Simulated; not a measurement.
# How well the gap of BiOBr (P4/nmm) can be computed, part 2 of 3

Aim: a best estimate of the quasiparticle gap of BiOBr (P4/nmm), with each correction and its cost laid out.

Density functionals, hybrids, G0W0, plane waves, PAW. Known limits of the many-body steps: not at the basis limit; no spin-orbit coupling; coarse k mesh.

So far. Step 4 (r2SCAN): The gap stands +0.51 eV against LDA. Step 5 (HSE06): The gap stands +1.00 eV against LDA.

The database entry behind the starting cell differs from later determinations by our own check (0.1 to 0.3 % short, probably kX units), so it need not match the best structure at ambient conditions.

In doubt: masses and optical values from hybrid runs of this build are listed as unsure (step 11), which bears on the screening that GW takes from such a start.

**6. PBE0**

PBE0 differs from HSE06 by long-range exchange, so the pair shows what that tail is worth.

This step: DFT, PBE0, plane waves, PAW.

File input.yaml:

```yaml
crystal:
  lattice:
    - [3.916, 0.0, 0.0]
    - [0.0, 3.916, 0.0]
    - [0.0, 0.0, 8.077]
  atoms:
    - { symbol: Bi, position: [0.0, 0.5, 0.154] }
    - { symbol: Bi, position: [0.5, 0.0, 0.846] }
    - { symbol: Br, position: [0.0, 0.5, 0.653] }
    - { symbol: Br, position: [0.5, 0.0, 0.347] }
    - { symbol: O, position: [0.0, 0.0, 0.0] }
    - { symbol: O, position: [0.5, 0.5, 0.0] }
kpoints:
  mp_grid: { grid: [4, 4, 2] }
  band_path:
    path:
      - [0.0, 0.0, 0.0]
      - [0.0, 0.5, 0.0]
      - [0.5, 0.5, 0.0]
      - [0.0, 0.0, 0.5]
      - [0.0, 0.5, 0.5]
      - [0.5, 0.5, 0.5]
      - [0.0, 0.4, 0.5]
      - [0.0, 0.0, 0.4]
    npoints: 1
hamiltonian:
  xc: pbe0
scf:
  occupations: { method: fixed }
  n_extra_bands: 6
output:
  eigenvalues: true
```

Run with:

```bash
$ dft run input.yaml --threads 3 --pin off --max-ram 64512MiB --backend cuda --events-out ev --progress --plain --runs-dir out --devices 1 --max-vram 24GiB  # rebuilt from the run's record
```

Numbers of over 12 decimals in the logs are rounded to 6 here.

The program printed:

```text
[...]
GPUs: using 1 of 1 available (devices: 1).
[...]
GPU FFT provider: cuFFT
GPU libraries: cuBLAS 13.8.2, cuFFT 12.4.0, cuSOLVER 12.3.4
Crystal: 6 atoms, lattice volume = 123.861 Å³
Basis set: ecut = 420 eV, 2419 PW (Γ)
Bands: 34, of which v1, the nominal top of the filled ones, is band 28 counted from 1 (27 counted from 0)
Symmetry: 16 space group operations
[...]
k-points: 12 of 32
[...]
Fermi energy:    6.464120 eV
[...]
--- Band table (eV; the first three rows and the last of 12) ---
  k-point 0: bands = [... 24 lower, 5.3412, 5.6558, 5.6558, 5.8569, 10.5849, 11.5214, 13.3257, 13.3257, ... 2 higher]
  k-point 1: bands = [... 24 lower, 5.3753, 5.9716, 5.9716, 6.3796, 10.3385, 10.7688, 13.1440, 13.1440, ... 2 higher]
  k-point 2: bands = [... 24 lower, 5.8196, 6.0047, 6.0788, 6.4070, 12.2440, 12.5389, 12.5459, 13.0614, ... 2 higher]
  k-point 11: bands = [... 24 lower, 5.1194, 5.1194, 5.2448, 5.2448, 12.3031, 12.3031, 13.8042, 13.8042, ... 2 higher]
[key lines of the parts left out:]
Free energy (F): -31500.266198 eV
```

The job ended after 34 s (1 × NVIDIA H100 80GB HBM3 (shared by 3 runs) with 3 threads of AMD EPYC 7R13 (Zen 3), shared host; peak memory 1.3 GiB; 51 s of CPU time).

This step gave:

```
gap                  : 3.708 eV
valence top at       : k = (0.000, 0.400, 0.500)
conduction bottom at : Z
least direct gap     : 3.959 eV
```

The gap stands +1.67 eV against LDA.

**7. Dielectric tensor**

ε∞ sets how strongly the crystal screens. Perturbation theory gives it with local fields and without a sum over empty bands.

This step: dielectric response by perturbation theory, LDA, plane waves, PAW.

File input.yaml:

```yaml
crystal:
  lattice:
    - [3.916, 0.0, 0.0]
    - [0.0, 3.916, 0.0]
    - [0.0, 0.0, 8.077]
  atoms:
    - { symbol: Bi, position: [0.0, 0.5, 0.154] }
    - { symbol: Bi, position: [0.5, 0.0, 0.846] }
    - { symbol: Br, position: [0.0, 0.5, 0.653] }
    - { symbol: Br, position: [0.5, 0.0, 0.347] }
    - { symbol: O, position: [0.0, 0.0, 0.0] }
    - { symbol: O, position: [0.5, 0.5, 0.0] }
kpoints:
  mp_grid: { grid: [6, 6, 4] }
hamiltonian:
  xc: lda
scf:
  occupations: { method: fixed }
dielectric: {}
```

The program printed:

```text
GPUs: using 1 of 1 available (devices: 1).
[...]
GPU FFT provider: cuFFT
GPU libraries: cuBLAS 13.8.2, cuFFT 12.4.0, cuSOLVER 12.3.4
Crystal: 6 atoms, lattice volume = 123.861 Å³
Basis set: ecut = 420 eV, 2419 PW (Γ), exchange–correlation on 60×60×108 points (8 copies of the dense FFT grid, shifted against one another)
Bands: 34, of which v1, the nominal top of the filled ones, is band 28 counted from 1 (27 counted from 0)
Symmetry: 16 space group operations
k-points: 56 of 144 (irreducible under 2 space group operations, time reversal used)
[...]
GPU buffer pool allocated for 48600 grid points (all kernels)
[...]
SCF iter   1: F=—  HF=-30671.932987 eV  |F-HF|=—  |Δ(HF+E_count)|=         —  Δρ=1.12e-2  dr2=1.45e-1  ethr=1.77e-3  ⟨swp⟩=4.9  Hψ=6929  notcnv=0  defer=216
[...]
SCF iter   9: F=-30671.899147 eV  HF=-30671.899147 eV  |F-HF|=3.64e-12  |Δ(HF+E_count)|=  1.06e-10  Δρ=1.55e-7  dr2=2.17e-11  ethr=1.00e-12  ⟨swp⟩=8.3  Hψ=9317  notcnv=0
SCF 1 converged in 9 iterations: F = -30671.899147 eV  dr2 = 2.17e-11
[...]
the response reads at least the filled bands of the reference SCF and the lowest empty band at each k-point, and that SCF's band table does not vouch for those bands. The notice of the band table in this run's record says why
[...]
SCF converged after 9 iterations
Free energy (F): -30671.899147 eV
[...]
Internal energy: -30671.899147 eV  (E = F + TS)
E sigma→0 (E₀):  -30671.899147 eV
Fermi energy:    7.225987 eV
[...]
--- Band table (eV; the first three rows and the last of 56) ---
  k-point 0: bands = [... 24 lower, 6.2316, 6.5007, 6.5007, 6.5690, 9.5245, 10.4354, 12.1104, 12.1104, ... 2 higher]
  k-point 1: bands = [... 24 lower, 6.2004, 6.6892, 6.6892, 6.8462, 9.3957, 10.0656, 12.0210, 12.0210, ... 2 higher]
  k-point 2: bands = [... 24 lower, 6.3015, 6.8156, 6.8156, 7.1212, 9.3356, 9.6181, 11.9350, 11.9350, ... 2 higher]
  k-point 55: bands = [... 24 lower, 6.1462, 6.1462, 6.2268, 6.2268, 11.2201, 11.2201, 12.4926, 12.4926, ... 2 higher]
--- Dielectric response (ions clamped): 3 representative field directions + reference, inside a basis on a mesh of 256 k-points (Σ response iterations 12) ---
  ε∞ (high-frequency dielectric tensor):
        7.596849    -0.000000    -0.000000
       -0.000000     7.596849    -0.000000
       -0.000000    -0.000000     5.668640
  Born effective charges Z* (e; rows j = field, columns β = displacement):
    site 0:
         5.66727   -0.00000   -0.00000
        -0.00000    5.66727   -0.00000
        -0.00000    0.00000    3.44833
    site 1:
         5.66727   -0.00000   -0.00000
        -0.00000    5.66727   -0.00000
[...]
site 2:
[...]
site 3:
[...]
site 4:
[...]
0.00000    0.00000   -2.24258
    site 5:
        -3.54119   -0.00000    0.00000
        -0.00000   -3.54119    0.00000
         0.00000    0.00000   -2.24258
  Z* charge neutrality: 9.908e-3 e pre-enforcement
  solved inside a basis spanned on kpoints, on 8×8×4 k-points, its susceptibility summed on 10×10×4: ε∞ is read to err by 3.0e-2, Z* by 2.9e-2 e (field_mesh: kpoints solves on kpoints); Z* is corrected for what the basis lacks
```

It took 27 s on 1 × NVIDIA H100 80GB HBM3 (shared by 3 runs) with 3 threads; peak memory 1.9 GiB; 56 s of CPU time.

This step gave:

```
stated error of ε∞ : 0.03
```

One over ε∞ averages 0.15, under the quarter of exact exchange in PBE0, which by this rule of thumb may open the gap too far.

High-frequency dielectric tensor:

```
7.60 0.00 0.00
0.00 7.60 0.00
0.00 0.00 5.67
```

**8. G0W0, 4×4×2 mesh, 182 empty bands, screening to 75 eV**

G0W0 replaces the xc potential by the self-energy, built once from these orbitals. Only a window of levels is corrected, while the sums run over the empty bands that the input names.

This step: G0W0 on LDA, plane waves, PAW.

Edit input.yaml of step 7 so:

```diff
@@ -13,3 +13,3 @@
 kpoints:
-  mp_grid: { grid: [6, 6, 4] }
+  mp_grid: { grid: [4, 4, 2] }
 hamiltonian:
@@ -18,2 +18,7 @@
   occupations: { method: fixed }
-dielectric: {}
+gw:
+  n_empty_bands: 182
+  ecut_chi: 75
+  qp_bands: [v2, c2]
+  qp_kpoints: band_edges
+  screening: { model: contour_deformation }
```

The program printed:

```text
GPUs: using 1 of 1 available (devices: 1).
[...]
GPU FFT provider: cuFFT
GPU libraries: cuBLAS 13.8.2, cuFFT 12.4.0, cuSOLVER 12.3.4
Crystal: 6 atoms, lattice volume = 123.861 Å³
Basis set: ecut = 420 eV, 2419 PW (Γ)
Bands: 34, of which v1, the nominal top of the filled ones, is band 28 counted from 1 (27 counted from 0)
Symmetry: 16 space group operations
[...]
k-points: 12 of 32
[...]
1    30      9.6153    -9.4705    -3.6169   -13.9999  0.8104    10.5374    10.5279  root
[...]
10    27      6.4978   -19.8763     3.0522   -16.4133  0.7471     6.0836     6.0870  root
    10    28      6.4978   -19.8763     3.0522   -16.4133  0.7471     6.0836     6.0870  root
    10    29     10.5245   -10.4290    -3.4930   -14.7464  0.8025    11.3567    11.3489  root
    10    30     10.5245   -10.4290    -3.4930   -14.7464  0.8025    11.3567    11.3489  root
[key lines of the parts left out:]
SCF converged after 7 iterations
Free energy (F): -30671.888215 eV
Fermi energy:    7.174507 eV
```

The job ended after 7.2 s (1 × NVIDIA H100 80GB HBM3 (shared by 3 runs) with 3 threads; peak memory 1.2 GiB).

Numbers from this step:

| Item | Value |
| --- | --- |
| bands summed | 210 |
| RPA ε∞ on this mesh (eigenvalues) | 5.611, 7.633, 7.633 |
| plane waves in the screening matrix | 175 |
| G0W0 gap on the mesh | 3.028 eV |
| k of the valence top | 0, -0.5, 0 |
| k of the conduction bottom | 0, 0, -0.5 |
| starting gap on the mesh | 2.159 eV |
| least direct G0W0 gap on the computed points | 3.276 eV |

The gap on the mesh goes from 2.16 eV to 3.03 eV, a correction of +0.87 eV, though a band edge has moved to another state. The start differs from the 2.04 eV found before because this mesh misses an edge.

**9. G0W0, 4×4×2 mesh, 516 empty bands, screening to 150 eV**

Bands and screening cutoff are moved together, since each hides the error of the other.

Edit input.yaml of step 8 so:

```diff
@@ -19,4 +19,4 @@
 gw:
-  n_empty_bands: 182
-  ecut_chi: 75
+  n_empty_bands: 516
+  ecut_chi: 150
   qp_bands: [v2, c2]
```

The program printed:

```text
GPUs: using 1 of 1 available (devices: 1).
[...]
GPU FFT provider: cuFFT
GPU libraries: cuBLAS 13.8.2, cuFFT 12.4.0, cuSOLVER 12.3.4
Crystal: 6 atoms, lattice volume = 123.861 Å³
Basis set: ecut = 420 eV, 2419 PW (Γ)
Bands: 34, of which v1, the nominal top of the filled ones, is band 28 counted from 1 (27 counted from 0)
Symmetry: 16 space group operations
[...]
k-points: 12 of 32
[...]
1    30      9.6153    -9.4705    -3.9006   -13.9999  0.8091    10.2484    10.2442  root
[...]
10    27      6.4978   -19.8763     2.7282   -16.4133  0.7436     5.7512     5.7630  root
    10    28      6.4978   -19.8763     2.7282   -16.4133  0.7436     5.7512     5.7630  root
    10    29     10.5245   -10.4290    -3.7544   -14.7464  0.7998    11.0909    11.0875  root
    10    30     10.5245   -10.4290    -3.7544   -14.7464  0.7998    11.0909    11.0875  root
[key lines of the parts left out:]
SCF converged after 7 iterations
Free energy (F): -30671.888215 eV
Fermi energy:    7.174507 eV
```

Run time: 15 s. Hardware: 1 × NVIDIA H100 80GB HBM3 (shared by 3 runs) with 3 threads; peak memory 1.8 GiB.

Numbers from this step:

| Quantity | Value |
| --- | --- |
| bands summed | 544 |
| RPA ε∞ on this mesh (eigenvalues) | 5.577, 7.545, 7.545 |
| plane waves in the screening matrix | 509 |
| G0W0 gap on the mesh | 3.197 eV |
| k of the valence top | 0, -0.5, -0.5 |
| k of the conduction bottom | 0, 0, -0.5 |
| starting gap on the mesh | 2.159 eV |
| least direct G0W0 gap on the computed points | 3.428 eV |

Against the run with 4×4×2 mesh, 182 empty bands, screening to 75 eV, the gap moves by +0.17 eV.

**10. G0W0, 4×4×2 mesh, 1111 empty bands, screening to 250 eV**

Edit input.yaml of step 9 so:

```diff
@@ -19,4 +19,4 @@
 gw:
-  n_empty_bands: 516
-  ecut_chi: 150
+  n_empty_bands: 1111
+  ecut_chi: 250.0
   qp_bands: [v2, c2]
```

The program printed:

```text
GPUs: using 1 of 1 available (devices: 1).
[...]
GPU FFT provider: cuFFT
GPU libraries: cuBLAS 13.8.2, cuFFT 12.4.0, cuSOLVER 12.3.4
Crystal: 6 atoms, lattice volume = 123.861 Å³
Basis set: ecut = 420 eV, 2419 PW (Γ)
Bands: 34, of which v1, the nominal top of the filled ones, is band 28 counted from 1 (27 counted from 0)
Symmetry: 16 space group operations
[...]
k-points: 12 of 32
[...]
GPU buffer pool allocated for 39366 grid points (all kernels)
[...]
SCF iter   1: F=—  HF=-30671.921999 eV  |F-HF|=—  |Δ(HF+E_count)|=         —  Δρ=1.12e-2  dr2=1.43e-1  ethr=1.77e-3  ⟨swp⟩=5.1  Hψ=1557  notcnv=0  defer=45
[...]
SCF iter   7: F=-30671.888215 eV  HF=-30671.888215 eV  |F-HF|=5.99e-9  |Δ(HF+E_count)|=   1.31e-7  Δρ=3.17e-6  dr2=1.53e-8  ethr=1.79e-10  ⟨swp⟩=10.0  Hψ=1749  notcnv=0
SCF 1 converged in 7 iterations: F = -30671.888215 eV  dr2 = 1.53e-8
[...]
G₀W₀ screening: q 1/12
[... further progress lines ...]
SCF converged after 7 iterations
Free energy (F): -30671.888215 eV
[...]
Internal energy: -30671.888215 eV  (E = F + TS)
E sigma→0 (E₀):  -30671.888215 eV
Fermi energy:    7.174507 eV
[...]
--- Band table (eV; the first three rows and the last of 12) ---
  k-point 0: bands = [... 24 lower, 6.2362, 6.5048, 6.5048, 6.5707, 9.5218, 10.4335, 12.1099, 12.1099, ... 2 higher]
  k-point 1: bands = [... 24 lower, 6.2999, 6.8204, 6.8204, 7.1240, 9.3333, 9.6153, 11.9342, 11.9342, ... 2 higher]
  k-point 2: bands = [... 24 lower, 6.6604, 6.7123, 6.9511, 7.1346, 11.0739, 11.3341, 11.3982, 11.8780, ... 2 higher]
  k-point 11: bands = [... 24 lower, 6.1493, 6.1493, 6.2252, 6.2252, 11.2205, 11.2205, 12.4909, 12.4909, ... 2 higher]
[...]
0    27      6.5048   -19.6303     2.4599   -16.3601  0.7461     5.6809     5.6945  root
     0    28      6.5707   -18.6337     1.8897   -15.9482  0.7561     5.7621     5.7749  root
     0    29      9.5218   -10.5123    -3.9018   -14.8926  0.8026    10.0028    10.0004  root
     0    30     10.4335   -10.8693    -3.8378   -15.1485  0.7940    10.8772    10.8749  root
     1    27      6.8204   -19.9977     2.4168   -16.7301  0.7489     5.9554     5.9697  root
     1    28      7.1240   -19.7846     1.9681   -16.9514  0.7574     6.2452     6.2590  root
     1    29      9.3333    -9.7949    -3.7171   -13.9245  0.8045     9.7475     9.7458  root
     1    30      9.6153    -9.4705    -3.9999   -13.9999  0.8087    10.1478    10.1449  root
     2    27      6.9511   -20.8105     2.6417   -17.3696  0.7451     6.1396     6.1519  root
     2    28      7.1346   -20.5164     2.0870   -17.6481  0.7546     6.3428     6.3533  root
     2    29     11.0739   -11.4436    -3.9747   -16.0045  0.7838    11.6646    11.6601  root
     2    30     11.3341   -10.6789    -4.2286   -15.4648  0.7869    11.8956    11.8914  root
     3    27      6.8730   -19.9375     2.3970   -16.6756  0.7496     5.9935     6.0082  root
     3    28      7.0329   -21.0061     2.0087   -18.3283  0.7542     6.3567     6.3638  root
     3    29     10.8733   -11.4373    -3.8906   -15.8345  0.7842    11.3832    11.3798  root
     3    30     11.1217   -11.0268    -4.0649   -15.6490  0.7873    11.6832    11.6790  root
     4    27      7.1305   -21.1826     2.0923   -18.3950  0.7535     6.4274     6.4352  root
     4    28      7.1305   -21.1826     2.0923   -18.3950  0.7535     6.4274     6.4352  root
     4    29     11.5122   -11.3802    -3.9715   -15.9012  0.7837    12.0655    12.0616  root
     4    30     11.5122   -11.3802    -3.9715   -15.9012  0.7837    12.0655    12.0616  root
     5    27      7.1745   -21.0850     2.1737   -18.1972  0.7527     6.4520     6.4604  root
     5    28      7.1745   -21.0850     2.1737   -18.1972  0.7527     6.4520     6.4604  root
     5    29     11.3309   -10.9580    -3.9464   -15.4405  0.7886    11.8705    11.8670  root
     5    30     11.3309   -10.9580    -3.9464   -15.4405  0.7886    11.8705    11.8670  root
[...]
9    27      6.7835   -20.0024     2.4087   -16.7713  0.7486     5.9478     5.9611  root
     9    28      6.7835   -20.0024     2.4087   -16.7713  0.7486     5.9478     5.9611  root
     9    29     10.8147   -11.5554    -3.7977   -15.8513  0.7892    11.3158    11.3130  root
     9    30     10.8147   -11.5554    -3.7977   -15.8513  0.7892    11.3158    11.3130  root
    10    27      6.4978   -19.8763     2.5936   -16.4133  0.7429     5.6116     5.6284  root
    10    28      6.4978   -19.8763     2.5936   -16.4133  0.7429     5.6116     5.6284  root
    10    29     10.5245   -10.4290    -3.8622   -14.7464  0.7990    10.9818    10.9796  root
    10    30     10.5245   -10.4290    -3.8622   -14.7464  0.7990    10.9818    10.9796  root
```

Wall time 57 s (1 × NVIDIA H100 80GB HBM3 (shared by 3 runs) with 3 threads); peak memory 3.9 GiB.

This step gave:

| Quantity | Value |
| --- | --- |
| bands summed | 1139 |
| RPA ε∞ on this mesh (eigenvalues) | 5.565, 7.516, 7.516 |
| plane waves in the screening matrix | 1109 |
| q-points in the mesh | 32 |
| G0W0 gap on the mesh | 3.285 eV |
| k of the valence top | 0, -0.5, -0.5 |
| k of the conduction bottom | 0, 0, -0.5 |
| starting gap on the mesh | 2.159 eV |
| Z at the valence top | 0.7527 |
| Z at the conduction bottom | 0.8045 |
| least direct G0W0 gap on the computed points | 3.487 eV |

Against the run with 4×4×2 mesh, 516 empty bands, screening to 150 eV, the gap moves by +0.09 eV.

Limits: finite bands, cutoff and mesh; no spin-orbit coupling; coarse k mesh. v1 is the top filled band, c1 the lowest empty one. Levels before and after the correction, in eV, zero at the valence-band top of each column:

```
           conduction bottom  valence top
Kohn-Sham               2.16         0.00
     G0W0               3.29         0.00
```

```
                         level  occupation  energy (eV)
Kohn-Sham        (0 0 -0.5) v2           2       -0.354
Kohn-Sham        (0 0 -0.5) v1           2       -0.050
Kohn-Sham        (0 0 -0.5) c1           0        2.159
Kohn-Sham        (0 0 -0.5) c2           0        2.441
Kohn-Sham  (0 -0.5 -0.5) v2-v1           2        0.000
Kohn-Sham  (0 -0.5 -0.5) c1-c2           0        4.156
     G0W0        (0 0 -0.5) v2           2       -0.491
     G0W0        (0 0 -0.5) v1           2       -0.201
     G0W0        (0 0 -0.5) c1           0        3.285
     G0W0        (0 0 -0.5) c2           0        3.684
     G0W0  (0 -0.5 -0.5) v2-v1           2        0.000
     G0W0  (0 -0.5 -0.5) c1-c2           0        5.407
```

The parts of the quasiparticle energy at the two band edges (eV; QP = start + Σx + Σc − Vxc):

```
       run               edge  start      Σx     Σc     Vxc     Z     QP
 210 bands        valence top   7.13  -21.18   2.69  -18.39  0.76   7.04
 210 bands  conduction bottom   9.33   -9.79  -3.40  -13.92  0.81  10.06
 544 bands        valence top   7.17  -21.09   2.36  -18.20  0.75   6.65
 544 bands  conduction bottom   9.33   -9.79  -3.62  -13.92  0.81   9.84
1139 bands        valence top   7.17  -21.09   2.17  -18.20  0.75   6.46
1139 bands  conduction bottom   9.33   -9.79  -3.72  -13.92  0.80   9.75
```

 Where G0W0 reorders the edges (210 bands), the two states listed lie further apart at the start than the starting gap.

**11. G0W0@HSE06, 4×4×2 mesh, 1111 empty bands, screening to 250 eV**

One-shot GW remembers its start. Another functional's orbitals and levels show by how much.

This step: G0W0 on HSE06, plane waves, PAW.

Edit input.yaml of step 10 so:

```diff
@@ -15,3 +15,3 @@
 hamiltonian:
-  xc: lda
+  xc: hse06
 scf:
```

The program printed:

```text
GPUs: using 1 of 1 available (devices: 1).
[...]
GPU FFT provider: cuFFT
GPU libraries: cuBLAS 13.8.2, cuFFT 12.4.0, cuSOLVER 12.3.4
Crystal: 6 atoms, lattice volume = 123.861 Å³
Basis set: ecut = 420 eV, 2419 PW (Γ)
Bands: 34, of which v1, the nominal top of the filled ones, is band 28 counted from 1 (27 counted from 0)
Symmetry: 16 space group operations
[...]
k-points: 12 of 32
[...]
1    29     10.0128    -9.3088    -3.6271   -12.9744  0.8312    10.0513    10.0513  root
     1    30     10.4434    -9.0895    -3.8625   -12.9697  0.8337    10.4612    10.4612  root
[...]
10    27      5.9912   -19.9366     2.3083   -17.0327  0.7798     5.3907     5.3956  root
    10    28      5.9912   -19.9366     2.3083   -17.0327  0.7798     5.3907     5.3956  root
    10    29     11.2365    -9.9808    -3.7119   -13.7701  0.8261    11.3140    11.3139  root
    10    30     11.2365    -9.9808    -3.7119   -13.7701  0.8261    11.3140    11.3139  root
[key lines of the parts left out:]
Free energy (F): -31506.443570 eV
Fermi energy:    6.821188 eV
```

Wall time 2.8 min (1 × NVIDIA H100 80GB HBM3 (shared by 3 runs) with 3 threads); peak memory 4.2 GiB.

Numbers from this step:

```
bands summed                                 : 1139
RPA ε∞ on this mesh (eigenvalues)            : 4.287, 5.543, 5.543
plane waves in the screening matrix          : 1109
G0W0 gap on the mesh                         : 3.753 eV
k of the valence top                         : 0, -0.5, -0.5
k of the conduction bottom                   : 0, 0, -0.5
starting gap on the mesh                     : 3.192 eV
least direct G0W0 gap on the computed points : 3.993 eV
```

Against the run with 4×4×2 mesh, 1111 empty bands, screening to 250 eV on LDA, the gap moves by +0.47 eV, while the start moved by +1.03 eV.

(Continued in part 3 of 3.)

[Paths, hosts, dates, memory and timing lines, banners, echoed tables and standing remarks are left out of the program output.]

[Logs are printed without paths, hosts, clocks, repeated set-up lines and the standing remarks that a program may print on its own settings, such as how far it seeks lower states.]

[Runs of the session that timed out or met a known fault of the program may be left out.]

[Cells called generated may have been cut or substituted from an entry of the Crystallography Open Database or the Materials Project.]

[Hosts, paths, dates, database ids (printed as entryN), source tags and the programs' standing remarks are cut or masked in the printed files.]
